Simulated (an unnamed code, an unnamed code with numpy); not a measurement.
# ZrO2: deformation potentials from strained cells, part 2 of 2

Wanted: volume and shear deformation potentials of ZrO2, with elastic constants from the same runs. The cell was relaxed beforehand at this level; its volume lies 1.3 % under that of the starting entry.

unnamed code; DFT PBEsol, scalar-relativistic, plane waves, PAW; PAW set soft_1.

So far. Step 5 (Strained cell: uniform, -0.5 %): The pressure is 2.23 GPa.

## 9. Strained cell: along y, -0.5 %

The opposite sign, so that central differences cancel the even orders.

The cell differs from the one that the last finished run ended in (b 5.418 → 5.371 Å, α 107.3 → 107.0°; other edges change by under 0.2 %).

File input.yaml:

```yaml
crystal:
  lattice:
    - [5.3940247858, 0.0048264849, 0.010938884]
    - [-1.9240296186, 5.014118085, 0.009577416]
    - [-1.6938968195, -2.4486192797, 4.862612101]
  atoms:
    - { symbol: Zr, position: [0.3173739664, 0.1826349411, 0.5000053449] }
    - { symbol: Zr, position: [0.6826260336, 0.8173650589, 0.4999946551] }
    - { symbol: Zr, position: [0.5, 0.0, 0.0] }
    - { symbol: O, position: [0.6739222382, 0.1739173712, 0.7689600849] }
    - { symbol: O, position: [0.533118977, 0.3743531985, 0.2859723185] }
    - { symbol: O, position: [0.1256547029, 0.9669260578, 0.7140555402] }
    - { symbol: O, position: [0.466881023, 0.6256468015, 0.7140276815] }
    - { symbol: O, position: [0.8743452971, 0.0330739422, 0.2859444598] }
    - { symbol: O, position: [0.3260777618, 0.8260826288, 0.2310399151] }
kpoints:
  mp_grid: { grid: [4, 4, 4] }
hamiltonian:
  xc: pbesol
  pseudopotentials: { kind: paw, paw: { folder: soft_1 }, xc_functional: pbe }
scf:
  occupations: { method: gaussian, width: 0.01 }
  n_extra_bands: 9
output:
  forces: true
  stress: true
  eigenvalues: true
  eigenstates: { kpoints: [[0.5, 0.5, 0.0], [0.0, 0.0, 0.0], [0.0, 0.0, 0.0]] }
  write_potential: true
  volumetric_format: npy
basis:
  ecutwfc: 600.0
relax:
  adjacent_minimum: "off"
  f_tol: 0.002
  max_steps: 30
```

The run is started by

```console
dft run input.yaml --threads 8 --pin off --max-ram 16384MiB --backend cpu --events-out ev --progress --plain --runs-dir out
```

Wall time 17 s (8 threads of Arm Neoverse V1, shared host); peak memory 0.94 GiB; 2.2 min of CPU time.

From the run's Fermi level; bands 1 to 36 are filled. Levels at the listed points:

```
 k1   k2  k3  band 34 (eV)  band 35 (eV)  band 36 (eV)  band 37 (eV)  band 38 (eV)  band 39 (eV)
0.5  0.5   0        -2.536        -2.434        -2.427         2.032         2.873         2.998
  0    0   0        -2.419        -2.109        -2.032           2.5         2.966         3.177
  0    0   0        -2.419        -2.109        -2.032           2.5         2.966         3.177
```

## 10. Strained cell: along z, +0.5 %

A stretch along z gives the potentials and stresses for that axis.

The cell differs from the one that the last finished run ended in (b 5.371 → 5.394 Å, c 5.702 → 5.728 Å).

Changes to input.yaml since step 9:

```diff
@@ -2,5 +2,5 @@
   lattice:
-    - [5.3940247858, 0.0048264849, 0.010938884]
-    - [-1.9240296186, 5.014118085, 0.009577416]
-    - [-1.6938968195, -2.4486192797, 4.862612101]
+    - [5.3940247858, 0.0048507386, 0.0109935784]
+    - [-1.9240296186, 5.0393146583, 0.0096253031]
+    - [-1.6938968195, -2.4609238992, 4.8869251615]
   atoms:
```

Wall time 13 s (8 threads); peak memory 0.94 GiB; 1.7 min of CPU time.

From the run's Fermi level; bands 1 to 36 are filled. Levels at the listed points:

```csv
k1,k2,k3,band 34 (eV),band 35 (eV),band 36 (eV),band 37 (eV),band 38 (eV),band 39 (eV)
0.5,0.5,0,-2.528,-2.427,-2.415,2.026,2.828,2.957
0,0,0,-2.42,-2.096,-2.026,2.459,2.93,3.16
0,0,0,-2.42,-2.096,-2.026,2.459,2.93,3.16
```

## 11. Strained cell: along z, -0.5 %

The cell differs from the one that the last finished run ended in (c 5.728 → 5.686 Å).

Changes to input.yaml since step 10:

```diff
@@ -2,5 +2,5 @@
   lattice:
-    - [5.3940247858, 0.0048507386, 0.0109935784]
-    - [-1.9240296186, 5.0393146583, 0.0096253031]
-    - [-1.6938968195, -2.4609238992, 4.8869251615]
+    - [5.3940247858, 0.0048507386, 0.0108841896]
+    - [-1.9240296186, 5.0393146583, 0.0095295289]
+    - [-1.6938968195, -2.4609238992, 4.8382990405]
   atoms:
```

The job ended after 13 s (8 threads; peak memory 0.94 GiB).

From the run's Fermi level; bands 1 to 36 are filled. Levels at the listed points:

```
 k1   k2  k3  band 34 (eV)  band 35 (eV)  band 36 (eV)  band 37 (eV)  band 38 (eV)  band 39 (eV)
0.5  0.5   0        -2.526        -2.444        -2.423          2.04         2.889         2.998
  0    0   0        -2.401        -2.101         -2.04         2.522         2.956         3.191
  0    0   0        -2.401        -2.101         -2.04         2.522         2.956         3.191
```

## 12. Deformation potentials

Levels of different cells share no zero. Differences between bands need none; single edges are taken against the potential at the nuclei and a deep semicore band.

This step: DFT PBEsol, scalar-relativistic, plane waves, PAW; PAW set soft_1 (unnamed code with numpy post-processing).

This step gave:

```
modulus for uniform scaling (Voigt)     : 144.1 GPa
conduction volume potential             : 3.885 eV, from the deepest semicore band
valence volume potential                : 5.024 eV, from the deepest semicore band
longitudinal constants                  : 219.1, 181.7, 234.4 GPa, along x, y and z of the run's Cartesian frame, ions relaxed
volume deformation potential of the gap : -1.139 eV, dE_gap/dlnV
```

Central differences at +-0.005; hydro per unit volume strain; mean over a degenerate set; potential at the nuclei: smooth potential under a Gaussian of 0.2 Å, mean over atoms; neither reference gives absolute potentials; axial rows are left out, since a level close to the edge can cross it under strain. Deformation, by row:

| strain | band | point | kx (Å⁻¹) | ky (Å⁻¹) | kz (Å⁻¹) | dE/d(strain), from the electrostatic potential at the nuclei (eV) | the same from the deepest semicore band (eV) | lowest branch less the mean (eV) | highest branch less the mean (eV) |
| --- | --- | --- | --- | --- | --- | --- | --- | --- | --- |
| hydro | conduction | Y | -0.583 | 0.401 | 0 | 0.776 | 3.885 | - | - |
| hydro | conduction | Γ | 0 | 0 | 0 | -1.446 | 1.663 | - | - |
| hydro | valence | Γ | 0 | 0 | 0 | 1.916 | 5.024 | - | - |

One per cent more volume, by uniform scaling, moves the gap of 4.07 eV by -11 meV.

## 13. What came out

```
modulus for uniform scaling (Voigt)     : 144.1 GPa
conduction volume potential             : 3.885 eV, from the deepest semicore band
valence volume potential                : 5.024 eV, from the deepest semicore band
longitudinal constants                  : 219.1, 181.7, 234.4 GPa, along x, y and z of the run's Cartesian frame, ions relaxed
volume deformation potential of the gap : -1.139 eV, dE_gap/dlnV
```

**Reading.** The gap changes by -1.14 eV per unit of uniform volume strain; no pressure coefficient is given, since the simple scheme used here fails for monoclinic and triclinic cells, for very soft cells and where levels near the edge can cross. Uniform shrinking of the cell opens the gap. Differences between bands need no reference. Shifts of a single edge depend on the reference, and neither one used here is absolute. Spin–orbit coupling is left out, which can shift and split bands of the heavier elements. The PAW files were made for PBE, whichever functional acts on the valence electrons.

[Launcher and loader lines and one remark on files are left out of these logs.]

[Logs are printed without paths, hosts, clocks, repeated set-up lines and the standing remarks that a program may print on its own settings, such as how far it seeks lower states.]

[Hosts, paths, dates, database ids (printed as entryN), source tags and the programs' standing remarks are cut or masked in the printed files.]
